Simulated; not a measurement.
**Self-trapping of an added hole in CsBr (Fm-3m)**

Question: is an added hole in CsBr (Fm-3m) a free carrier or a small polaron? The trial puts it on a pair of Br atoms pulled together. The model is a cell of 54 host atoms; several levels of theory are compared, with their cost.

Program: an electronic-structure code. Level of theory: plane-wave PAW DFT, PBEsol+U; relaxation of all atoms of a supercell at fixed charge in a uniform background; PAW set soft_1. Results are calculated unless marked as measured.

In doubt: warnings of the run leave room for a lower electronic state, so energies may not be the lowest and differences between runs may mislead.

**1. Set-up**

The cell holds 54 atoms: 27 Cs and 27 Br. Its edges and angles: a = 15.264 Å, b = 15.264 Å, c = 15.264 Å, α = 60.0°, β = 60.0°, γ = 60.0°. It derives from CsBr (space group Fm-3m). Nearest the centre at fractional (0.333, 0.500, 0.500): Br10 at 1.40 Å, Br28 at 1.40 Å, Cs29 at 2.54 Å, Cs33 at 2.54 Å, Cs17 at 4.41 Å, Cs27 at 4.41 Å, Br22 at 4.41 Å, Br26 at 4.41 Å. The cell carries charge +1.

Screening for the image-charge correction: ε∞ = 2.65, ε0 = 5.78, from a response run on this crystal (DFPT, PBEsol) at that run's own cell.

The cell's shortest repeat is 15.3 Å.

The centre named in tables marks the trial (a pair of Br atoms pulled together), and distances without another origin count from it. The distances above are those of the displaced start.

**2. Relaxation with the hole, PBEsol+U (10 eV)**

A Hubbard term on the orbitals that would hold the carrier penalises fractional filling; its size is not known beforehand, so several values are tried from the same distorted start. U acts on Br p 10.0 eV, through orthogonalised atomic orbitals. A carrier doesn't trap itself from the perfect lattice, where equivalent sites compete, so the atoms around the trial site start displaced and the spin starts there. The total moment is locked to that of one carrier.

File qp1_M1_trap.U10relax/input.yaml:

```yaml
crystal:
  lattice:
    - [0.0, 10.79294657, 10.79294657]
    - [10.79294657, 0.0, 10.79294657]
    - [10.79294657, 10.79294657, 0.0]
  atoms:
    - { symbol: Cs, position: [0.0, 0.0, 0.0] }
    - { symbol: Br, position: [0.166667, 0.166667, 0.166667] }
    - { symbol: Cs, position: [0.0, 0.0, 0.333333] }
    - { symbol: Br, position: [0.166667, 0.166667, 0.5] }
    - { symbol: Cs, position: [0.0, 0.0, 0.666667] }
    - { symbol: Br, position: [0.166667, 0.166667, 0.833333] }
    - { symbol: Cs, position: [0.0, 0.333333, 0.0] }
    - { symbol: Br, position: [0.166667, 0.5, 0.166667] }
    - { symbol: Cs, position: [0.0, 0.333333, 0.333333] }
    - { symbol: Br, position: [0.241901, 0.5, 0.5], spin: 0.5 }
    - { symbol: Cs, position: [0.0, 0.333333, 0.666667] }
    - { symbol: Br, position: [0.166667, 0.5, 0.833333] }
    - { symbol: Cs, position: [0.0, 0.666667, 0.0] }
    - { symbol: Br, position: [0.166667, 0.833333, 0.166667] }
    - { symbol: Cs, position: [0.0, 0.666667, 0.333333] }
    - { symbol: Br, position: [0.166667, 0.833333, 0.5] }
    - { symbol: Cs, position: [0.0, 0.666667, 0.666667] }
    - { symbol: Br, position: [0.166667, 0.833333, 0.833333] }
    - { symbol: Cs, position: [0.333333, 0.0, 0.0] }
    - { symbol: Br, position: [0.5, 0.166667, 0.166667] }
    - { symbol: Cs, position: [0.333333, 0.0, 0.333333] }
    - { symbol: Br, position: [0.5, 0.166667, 0.5] }
    - { symbol: Cs, position: [0.333333, 0.0, 0.666667] }
    - { symbol: Br, position: [0.5, 0.166667, 0.833333] }
    - { symbol: Cs, position: [0.333333, 0.333333, 0.0] }
    - { symbol: Br, position: [0.5, 0.5, 0.166667] }
    - { symbol: Cs, position: [0.333333, 0.333333, 0.333333] }
    - { symbol: Br, position: [0.424766, 0.5, 0.5], spin: 0.5 }
    - { symbol: Cs, position: [0.333333, 0.333333, 0.666667] }
    - { symbol: Br, position: [0.5, 0.5, 0.833333] }
    - { symbol: Cs, position: [0.333333, 0.666667, 0.0] }
    - { symbol: Br, position: [0.5, 0.833333, 0.166667] }
    - { symbol: Cs, position: [0.333333, 0.666667, 0.333333] }
    - { symbol: Br, position: [0.5, 0.833333, 0.5] }
    - { symbol: Cs, position: [0.333333, 0.666667, 0.666667] }
    - { symbol: Br, position: [0.5, 0.833333, 0.833333] }
    - { symbol: Cs, position: [0.666667, 0.0, 0.0] }
    - { symbol: Br, position: [0.833333, 0.166667, 0.166667] }
    - { symbol: Cs, position: [0.666667, 0.0, 0.333333] }
    - { symbol: Br, position: [0.833333, 0.166667, 0.5] }
    - { symbol: Cs, position: [0.666667, 0.0, 0.666667] }
    - { symbol: Br, position: [0.833333, 0.166667, 0.833333] }
    - { symbol: Cs, position: [0.666667, 0.333333, 0.0] }
    - { symbol: Br, position: [0.833333, 0.5, 0.166667] }
    - { symbol: Cs, position: [0.666667, 0.333333, 0.333333] }
    - { symbol: Br, position: [0.833333, 0.5, 0.5] }
    - { symbol: Cs, position: [0.666667, 0.333333, 0.666667] }
    - { symbol: Br, position: [0.833333, 0.5, 0.833333] }
    - { symbol: Cs, position: [0.666667, 0.666667, 0.0] }
    - { symbol: Br, position: [0.833333, 0.833333, 0.166667] }
    - { symbol: Cs, position: [0.666667, 0.666667, 0.333333] }
    - { symbol: Br, position: [0.833333, 0.833333, 0.5] }
    - { symbol: Cs, position: [0.666667, 0.666667, 0.666667] }
    - { symbol: Br, position: [0.833333, 0.833333, 0.833333] }
  host:
    repeats: [3, 3, 3]
    atoms:
      - { symbol: Cs, position: [0.0, 0.0, 0.0] }
      - { symbol: Br, position: [0.5, 0.5, 0.5] }
total_charge: 1
basis:
  ecutwfc: 420
  xc_grid: 2
hamiltonian:
  xc: pbesol
  hubbard:
    sites: [{ species: Br, l: p, u_eff: 10.0 }]
    projectors: ortho-atomic
  pseudopotentials: { kind: paw, paw: { folder: soft_1 }, xc_functional: pbe }
kpoints:
  mp_grid: { grid: [1, 1, 1] }
magnetization:
  spin_polarized: true
  initial_magnetization: 1
  spin_locking: { lock_magnetization: hard }
scf:
  occupations: { method: fixed }
  max_iter: 100
output:
  forces: true
  charged_corrections:
    epsilon: 2.65
    static_epsilon: 5.78
    defect_position: [0.333333, 0.5, 0.5]
relax:
  f_tol: 0.02
  max_steps: 60
  random_displacement: { amplitude: 0.02, seed: 8779 }
checkpoint:
  write: "../qp1_M1_trap.U10relax.run"
  compress: false
  write_wavefunctions: true
  write_every: 100000
```

The run is started by

```sh
$ dft run input.yaml --threads 4 --pin off --max-ram 9420MiB --backend cpu --events-out ev --progress --plain --runs-dir out
```

Numbers of over 12 decimals in the logs are rounded to 6 here.

The log of the run:

```text
[... repeated set-up lines and file paths are left out, and long positions are rounded to six places ...]
Engine: dft, aarch64-unknown-linux-gnu
Pseudopotentials: kind: paw
Pseudopotential: Cs, paw, valence charge 9, recommended cutoff 420 eV (normal), soft_1/Cs.paw
Pseudopotential: Br, paw, valence charge 7, recommended cutoff 420 eV (normal), soft_1/Br.paw
Functional definition: PBEsol
  exchange = pbesol_x
  correlation = pbesol_c
Crystal: 54 atoms, lattice volume = 2514.491 Å³
Basis set: ecut = 420 eV, 49229 PW (Γ), exchange–correlation on 216×216×216 points (8 copies of the dense FFT grid, shifted against one another)
Bands: 270, of which v1, the nominal top of the filled ones, is band 216 counted from 1 (215 counted from 0)
Symmetry: 1 space group operations
k-points: 1
Non-local potential: Cs, projectors of the file, l = 0: 3, l = 1: 2, l = 2: 2, l = 3: 2
Non-local potential: Br, projectors of the file, l = 0: 2, l = 1: 2, l = 2: 2
PAW form: soft (Blöchl's): semilocal exchange-correlation on the pseudo side does not see the compensation charge
PAW frozen core: Cs, regenerated for the run's functional, and the local potential with it (the file was generated under x = pbe(κ = 0.804, μ = 0.219515), c = pbe(β = 0.066725))
PAW frozen core: Br, regenerated for the run's functional, and the local potential with it (the file was generated under x = pbe(κ = 0.804, μ = 0.219515), c = pbe(β = 0.066725))
PAW one-centre angular grid: Cs, 194 points (default); XC on 64 Gauss nodes
PAW one-centre angular grid: Br, 110 points (default); XC on 64 Gauss nodes
Initial density: superposition of atomic densities (chi_scale 0.1, normalization cell, long waves kept (reshape's long-wave potential 0.10 eV rms))
Starting moments: Σ|m| = 1 μB on 2 of 54 sites
Initial wavefunctions: pseudopotential atomic-orbital guess
Functional: x = pbesol(κ = 0.804, μ = 0.123457), c = pbesol(β = 0.046)
SCF iter   1: F=—  HF=-224767.643247 eV  |F-HF|=—  |Δ(HF+E_count)|=         —  Δρ=1.09e-2 (↑1.03e-2 ↓1.09e-2)  dr2=2.07e1  dr2_m=6.15e-2  M=1.000 μB ∫|m|=1.131 μB  β_m=0.30  ethr=3.10e-3  ⟨swp⟩=11.5  Hψ=2412  notcnv=0  defer=103
preconditioner: auto → Resta (q_TF=auto, 2.033 Å⁻¹)  ε∞=2.5  [insulator: Δε(μ)=1.271 eV  Ē_g=11.909 eV  n_scr=338 (ndim 8)  ℏωp=14.4 eV  f_vac=0.001  ε∞_Penn≈2.5]
spin=Collinear: Resta preconditioning applied to the charge; magnetization (m = ρ↑ − ρ↓) channel mixes plain (no charge-response kernel on spin).
SCF iter   2: F=—  HF=-224771.275111 eV  |F-HF|=—  |Δ(HF+E_count)|=    3.63e0  Δρ=7.21e-3 (↑6.78e-3 ↓7.21e-3)  dr2=9.45e0  dr2_m=3.82e-2  M=1.000 μB ∫|m|=1.150 μB  β_m=0.65  ethr=3.10e-3  ⟨swp⟩=2.5  Hψ=666  notcnv=0  defer=104
SCF iter   3: F=—  HF=-224777.787917 eV  |F-HF|=—  |Δ(HF+E_count)|=    6.51e0  Δρ=1.37e-3 (↑1.34e-3 ↓1.37e-3)  dr2=2.76e-1  dr2_m=1.05e-3  M=1.000 μB ∫|m|=1.127 μB  β_m=0.74  ethr=2.19e-3  ⟨swp⟩=4.5  Hψ=989  notcnv=0  defer=104
SCF iter   4: F=—  HF=-224778.072520 eV  |F-HF|=—  |Δ(HF+E_count)|=   2.85e-1  Δρ=4.95e-4 (↑4.11e-4 ↓4.95e-4)  dr2=4.35e-2  dr2_m=6.69e-4  M=1.000 μB ∫|m|=1.090 μB  β_m=0.87  ethr=6.41e-5  ⟨swp⟩=5.5  Hψ=939  notcnv=0  defer=105
SCF iter   5: F=—  HF=-224778.180010 eV  |F-HF|=—  |Δ(HF+E_count)|=   1.07e-1  Δρ=7.27e-4 (↑1.10e-4 ↓7.27e-4)  dr2=3.61e-2  dr2_m=3.31e-3  M=1.000 μB ∫|m|=1.080 μB  β_m=0.94  ethr=1.01e-5  ⟨swp⟩=4.5  Hψ=899  notcnv=0  defer=106
SCF iter   6: F=—  HF=-224778.219544 eV  |F-HF|=—  |Δ(HF+E_count)|=   3.95e-2  Δρ=9.99e-4 (↑1.29e-4 ↓9.99e-4)  dr2=6.66e-2  dr2_m=6.35e-3  M=1.000 μB ∫|m|=1.077 μB  β_m=0.97  ethr=8.38e-6  ⟨swp⟩=4.0  Hψ=827  notcnv=0  defer=106
SCF iter   7: F=—  HF=-224778.153395 eV  |F-HF|=—  |Δ(HF+E_count)|=   6.61e-2  Δρ=1.57e-4 (↑5.38e-5 ↓1.57e-4)  dr2=1.77e-3  dr2_m=1.10e-4  M=1.000 μB ∫|m|=1.081 μB  β_m=0.81  ethr=8.38e-6  ⟨swp⟩=4.5  Hψ=1312  notcnv=0  defer=106
SCF iter   8: F=—  HF=-224778.152919 eV  |F-HF|=—  |Δ(HF+E_count)|=   4.76e-4  Δρ=2.95e-5 (↑1.48e-5 ↓2.95e-5)  dr2=4.47e-5  dr2_m=4.45e-6  M=1.000 μB ∫|m|=1.079 μB  β_m=0.90  ethr=4.10e-7  ⟨swp⟩=3.0  Hψ=941  notcnv=0  defer=105
iter 9 did not close the SCF: its close was put off for a magnetic moment that had not settled (scf_convergence_deferred on its scf_iter line)
SCF iter   9: F=-224778.153007 eV  HF=-224778.153003 eV  |F-HF|=4.42e-6  |Δ(HF+E_count)|=   8.42e-5  Δρ=5.55e-6 (↑3.34e-6 ↓5.55e-6)  dr2=3.45e-6  dr2_m=1.34e-7  M=1.000 μB ∫|m|=1.079 μB  β_m=0.95  ethr=2.32e-9  ⟨swp⟩=5.0  Hψ=1877  notcnv=0
SCF iter  10: F=-224778.153007 eV  HF=-224778.153007 eV  |F-HF|=3.12e-7  |Δ(HF+E_count)|=   4.14e-6  Δρ=1.65e-6 (↑7.02e-7 ↓1.65e-6)  dr2=2.04e-7  dr2_m=1.58e-8  M=1.000 μB ∫|m|=1.078 μB  ethr=7.99e-10  ⟨swp⟩=2.0  Hψ=1534  notcnv=0
The SCF converged. Along the directions that its mixing steps explored, a Ritz value of the dielectric operator 1 − χ₀K read negative at each of the last 4 readings (its real part and the size of its imaginary part sum to between -1.1 and -0.92).
SCF 1 converged in 10 iterations: F = -224778.153007 eV  dr2 = 2.04e-7
  greatest PAW one-centre occupation: 0.928 electrons in one spin orbital (limit 2), on the Cs atom at site 32 (counted from 0), in its partial waves of l = 0
relax step   1: F+E_penalty+E_count = -224778.15300716 eV  Δ(F+E_penalty+E_count) = +0.000e0 eV  max|allowed force component| = 2.744e0 eV/Å  Δτ_max = 0.0000 Å  (10 SCF iters, dr2 threshold 1.00e-5 eV, accepted)
[... the SCF cycles and remarks between the steps are left out from here to the last step ...]
relax step   2: F+E_penalty+E_count = -224779.38178761 eV  Δ(F+E_penalty+E_count) = -1.229e0 eV  max|allowed force component| = 1.207e0 eV/Å  Δτ_max = 0.1950 Å  (11 SCF iters, accepted)
relax step   3: F+E_penalty+E_count = -224779.93712501 eV  Δ(F+E_penalty+E_count) = -5.553e-1 eV  max|allowed force component| = 4.833e-1 eV/Å  Δτ_max = 0.2000 Å  (11 SCF iters, accepted)
relax step   4: F+E_penalty+E_count = -224780.08661057 eV  Δ(F+E_penalty+E_count) = -1.495e-1 eV  max|allowed force component| = 1.168e-1 eV/Å  Δτ_max = 0.1607 Å  (10 SCF iters, accepted)
relax step   5: F+E_penalty+E_count = -224780.08517722 eV  Δ(F+E_penalty+E_count) = +1.433e-3 eV  max|allowed force component| = 5.946e-2 eV/Å  Δτ_max = 0.1274 Å  (10 SCF iters, rejected (line search))
relax step   6: F+E_penalty+E_count = -224780.10701449 eV  Δ(F+E_penalty+E_count) = -2.040e-2 eV  max|allowed force component| = 5.964e-3 eV/Å  Δτ_max = 0.0637 Å  (10 SCF iters, accepted)
SCF iter   1: F=—  HF=-224780.109147 eV  |F-HF|=—  |Δ(HF+E_count)|=         —  Δρ=1.73e-4 (↑1.73e-4 ↓1.73e-4)  dr2=4.70e-3  dr2_m=1.05e-6  M=1.000 μB ∫|m|=1.072 μB  β_m=0.30  ethr=1.32e-5  ⟨swp⟩=5.0  Hψ=1102  notcnv=0  defer=105
SCF iter   2: F=—  HF=-224780.108248 eV  |F-HF|=—  |Δ(HF+E_count)|=   9.00e-4  Δρ=1.11e-4 (↑1.10e-4 ↓1.11e-4)  dr2=1.83e-3  dr2_m=5.73e-7  M=1.000 μB ∫|m|=1.072 μB  β_m=0.55  ethr=1.09e-6  ⟨swp⟩=2.0  Hψ=696  notcnv=0  defer=105
SCF iter   3: F=—  HF=-224780.107786 eV  |F-HF|=—  |Δ(HF+E_count)|=   4.62e-4  Δρ=1.88e-5 (↑1.86e-5 ↓1.88e-5)  dr2=3.38e-5  dr2_m=7.22e-8  M=1.000 μB ∫|m|=1.072 μB  β_m=0.73  ethr=4.25e-7  ⟨swp⟩=2.0  Hψ=766  notcnv=0  defer=101
SCF iter   4: F=—  HF=-224780.107872 eV  |F-HF|=—  |Δ(HF+E_count)|=   8.64e-5  Δρ=7.60e-6 (↑3.41e-6 ↓7.60e-6)  dr2=5.71e-6  dr2_m=2.94e-7  M=1.000 μB ∫|m|=1.072 μB  β_m=0.86  ethr=7.84e-9  ⟨swp⟩=2.0  Hψ=797  notcnv=0  defer=98
SCF iter   5: F=—  HF=-224780.107884 eV  |F-HF|=—  |Δ(HF+E_count)|=   1.20e-5  Δρ=1.63e-5 (↑1.92e-6 ↓1.63e-5)  dr2=1.90e-5  dr2_m=1.65e-6  M=1.000 μB ∫|m|=1.072 μB  β_m=0.82  ethr=1.32e-9  ⟨swp⟩=2.5  Hψ=825  notcnv=0  defer=98  recentre
SCF iter   6: F=—  HF=-224780.107873 eV  |F-HF|=—  |Δ(HF+E_count)|=   1.07e-5  Δρ=6.69e-6 (↑1.92e-6 ↓6.69e-6)  dr2=3.43e-6  dr2_m=2.61e-7  M=1.000 μB ∫|m|=1.072 μB  β_m=0.91  ethr=1.32e-9  ⟨swp⟩=2.5  Hψ=793  notcnv=0  defer=98
SCF iter   7: F=—  HF=-224780.107872 eV  |F-HF|=—  |Δ(HF+E_count)|=   1.59e-6  Δρ=1.40e-6 (↑6.59e-7 ↓1.40e-6)  dr2=1.66e-7  dr2_m=9.34e-9  M=1.000 μB ∫|m|=1.072 μB  β_m=0.96  ethr=7.95e-10  ⟨swp⟩=2.0  Hψ=749  notcnv=0  defer=98
SCF iter   8: F=-224780.107872 eV  HF=-224780.107872 eV  |F-HF|=1.46e-10  |Δ(HF+E_count)|=   5.50e-8  Δρ=1.88e-7 (↑1.50e-7 ↓1.88e-7)  dr2=3.21e-9  dr2_m=7.70e-11  M=1.000 μB ∫|m|=1.072 μB  ethr=2.32e-11  ⟨swp⟩=4.0  Hψ=1581  notcnv=0
SCF 7 converged in 8 iterations: F = -224780.107872 eV  dr2 = 3.21e-9
relax step   7: F+E_penalty+E_count = -224780.10787172 eV  Δ(F+E_penalty+E_count) = -8.572e-4 eV  max|allowed force component| = 3.058e-3 eV/Å  Δτ_max = 0.0174 Å  (8 SCF iters, accepted)
NSCF: frozen V_eff on 1 k-points
the search or the solves at the SCF's close seem to have found levels that the self-consistency loop had missed (the run counts 4). By its estimate they hold under 1e-12 electrons; where the run keeps them, the occupations were computed again with them
SCF converged after 8 iterations
Stability checked in part: among states of this total moment the steps that led to this state did not find it unstable. No probe was made; neither looks for a lower state of another moment (fixed_total_moment; see scf.lower_state_search)
Magnetization: 1.0000 μB (216.0000 up, 215.0000 down)
Absolute magnetization: 1.0560 μB (∫|ρ↑−ρ↓|, with the PAW one-centre terms)
Spin contamination: 0.0032 ħ² per cell (⟨S²⟩ above its minimum at these occupations)
Per-site moments (μB) at R_I (Å): [(5.533128184280774e-6, 1.441672), (3.329454434180452e-8, 1.473690), (-1.029824937119463e-6, 1.479035), [... 51 left out ...]
Free energy (F): -224780.107872 eV
Harris-Foulkes:  -224780.107872 eV  (|F-HF|=1.46e-10)
Internal energy: -224780.107872 eV  (E = F + TS)
E sigma→0 (E₀):  -224780.107872 eV
Fermi energy:    -0.602031 (↑ -2.326226, ↓ -0.602031) eV
--- Per-component energies (eV) ---
  E_band       = -2781.543298
  E_kinetic    = 7564.977963
  E_local      = -13263.749505  (includes V_loc(G=0)·N_el)
  E_nonlocal   = 2050.826353
  E_hartree    = 4357.844344
  E_xc         = -10130.861926
  E_vxc        = -6729.333492  (∫ρ·V_xc dr)
  E_hubbard    = 16.899888  (on-site DFT+U / exact-exchange correction)
  E_vhub       = -756.513731  (the Hubbard potential's part of the band-sum identity)
  E_paw        = -195643.030863  (= ΣΔE_a)
  E_vpaw       = -363.439588  (= ΣTr[D̂ρ^β])
  E_aug_tail   = -0.000127  (compensation charges beyond the density's cutoff)
  E_ewald      = -19739.397740
  E_core_change = 6.383742  (= ΣΔE_core)
  E_smearing   = -0.000000  (= −TS)
  E_closure    = -0.000000  (closes the sum)
  E_deformation_potential = 9.665498  (in the stress; not in F)
  Σ components = -224780.107872   (vs F -224780.107872, Δ=0.00e0)
--- Forces (eV/Å), atoms counted from 1 ---
  atom   1  Cs    -0.00021767    -0.00110119    -0.00110194
  atom   2  Br     0.00010574    -0.00023765     0.00011498
  [... 7 atoms left out ...]
  atom  10  Br     0.00000453     0.00089259     0.00134285
  [... 1 atom left out ...]
  atom  12  Br     0.00082753     0.00060242    -0.00118333
  [... 3 atoms left out ...]
  atom  16  Br     0.00157158    -0.00043633     0.00035007
  atom  17  Cs     0.00099159    -0.00100632    -0.00032960
  [... 4 atoms left out ...]
  atom  22  Br    -0.00109172    -0.00061046     0.00032348
  [... 3 atoms left out ...]
  atom  26  Br    -0.00072011     0.00002111     0.00023247
  atom  27  Cs    -0.00183545    -0.00204173    -0.00230898
  atom  28  Br     0.00034806    -0.00144057    -0.00080224
  atom  29  Cs     0.00070014     0.00305902    -0.00260866
  [... 3 atoms left out ...]
  atom  33  Cs    -0.00078234    -0.00250451     0.00224426
  [... 21 atoms left out ...]
  max |Σ_I F_I| component: 5.54e-5 eV/Å
--- Charged-cell corrections in eV (Makov–Payne, q = +1.000 e, ε = 5.780) ---
  F (periodic)     = -224780.107872  (uncorrected; the corrections below are reported, never added to it)
  E_corr1          = +0.264576  (monopole, q²α_M/2εL)
  F Makov-Payne    = -224779.843296  (F + E_corr1; no measured alignment; for a localised charge, not one spread in a band: unchecked)
  no potential alignment in this run, which stands beside a crystal: run the host's input off dft write-host-input, and read the two finished runs by dft place-levels (neither reads a slab, a wire or a sheet, whose cell leaves a vacuum)
--- Band table (eV) ---
  k-point 0 ↑: bands = ["-18.1876", "-18.1854", "-18.1833", "-18.1802", [... 262 left out ...] "8.5103", "8.5371", "8.5768", "8.5794"]
  k-point 0 ↓: bands = ["-18.1873", "-18.1849", "-18.1827", "-18.1799", [... 262 left out ...] "8.5186", "8.5389", "8.5782", "8.5797"]
Occupation matrices written to <dir>
--- Relaxed structure (7 steps of the walk, 6 accepted, 0 SCFs on fresh bases) ---
  F+E_penalty+E_count = -224780.10787172 eV   max|allowed force component| = 3.058e-3 eV/Å
  atoms:
    - { symbol: Cs, position: [-0.008577, 0.000266, -2.0231424431623422e-5] }
    - { symbol: Br, position: [0.167765, 0.165762, 0.165471] }
    [... 7 atoms left out ...]
    - { symbol: Br, position: [0.237401, 0.500226, 0.499989] }
    [... 1 atom left out ...]
    - { symbol: Br, position: [0.168186, 0.491633, 0.838811] }
    [... 3 atoms left out ...]
    - { symbol: Br, position: [0.168156, 0.839118, 0.491338] }
    - { symbol: Cs, position: [0.005126, 0.669980, 0.669744] }
    [... 4 atoms left out ...]
    - { symbol: Br, position: [0.498440, 0.161204, 0.508711] }
    [... 3 atoms left out ...]
    - { symbol: Br, position: [0.498387, 0.508990, 0.160970] }
    - { symbol: Cs, position: [0.344766, 0.330521, 0.330225] }
    - { symbol: Br, position: [0.429171, 0.500189, 0.499955] }
    - { symbol: Cs, position: [0.333311, 0.293737, 0.706384] }
    [... 3 atoms left out ...]
    - { symbol: Cs, position: [0.333239, 0.706726, 0.293546] }
    [... 21 atoms left out ...]
```

It took 6.4 min on 4 threads of Arm Neoverse V1, shared host; peak memory 4 GiB; 25 min of CPU time.

Step by step:

| step | energy less that of the first step (eV) | largest force component (eV/Å) |
| --- | --- | --- |
| 1 | 0.0000 | 2.7442 |
| 2 | -1.2288 | 1.2066 |
| 3 | -1.7841 | 0.4833 |
| 4 | -1.9336 | 0.1168 |
| 5 | -1.9322 | 0.0595 |
| 6 | -1.9540 | 0.0060 |
| 7 | -1.9549 | 0.0031 |

Relaxation step 5 was tried and not accepted.

The atoms that moved most (Å, from the sites as typed, ahead of the random displacement, the mean shift of all atoms taken out):

| atom | dx | dy | dz | length |
| --- | --- | --- | --- | --- |
| Cs29 | -0.001 | 0.429 | -0.430 | 0.607 |
| Cs33 | 0.001 | -0.429 | 0.429 | 0.607 |
| Br6 | 0.000 | -0.031 | -0.195 | 0.197 |
| Br14 | 0.000 | -0.195 | -0.031 | 0.197 |
| Br24 | 0.000 | 0.195 | 0.032 | 0.197 |
| Br32 | 0.000 | 0.031 | 0.195 | 0.197 |
| Cs45 | -0.066 | -0.091 | -0.091 | 0.145 |
| Cs27 | -0.066 | 0.091 | 0.091 | 0.145 |

The moves above count from the input, in which the atoms at the trial site were already displaced.

The atoms nearest to the centre after the run:

| atom | distance (Å) |
| --- | --- |
| Br10 | 1.463 |
| Br28 | 1.464 |
| Cs29 | 3.149 |
| Cs33 | 3.153 |
| Cs27 | 4.386 |
| Cs45 | 4.387 |
| Cs17 | 4.392 |
| Cs35 | 4.392 |
| Br22 | 4.441 |
| Br12 | 4.443 |
| Br26 | 4.443 |
| Br16 | 4.446 |

Largest moments: 0.41 μB on Br10, 0.41 μB on Br28 and 0.00 μB on Cs29. The sizes of the moments in the atoms' spheres add to about 0.8 μB, shared by 2.0 atoms in effect, 99 % of it within 3.2 Å of the largest: the carrier is localised at or next to the trial site.

[end of part 1 of 3]

[Logs are printed without paths, hosts, clocks, repeated set-up lines and the standing remarks that a program may print on its own settings, such as how far it seeks lower states.]

[Hosts, paths, dates, database ids (printed as entryN), source tags and the programs' standing remarks are cut or masked in the printed files.]

[For some hosts the program warned that the k-mesh of the response run may be too coarse for force constants and the static dielectric constant; such warnings are not shown here.]
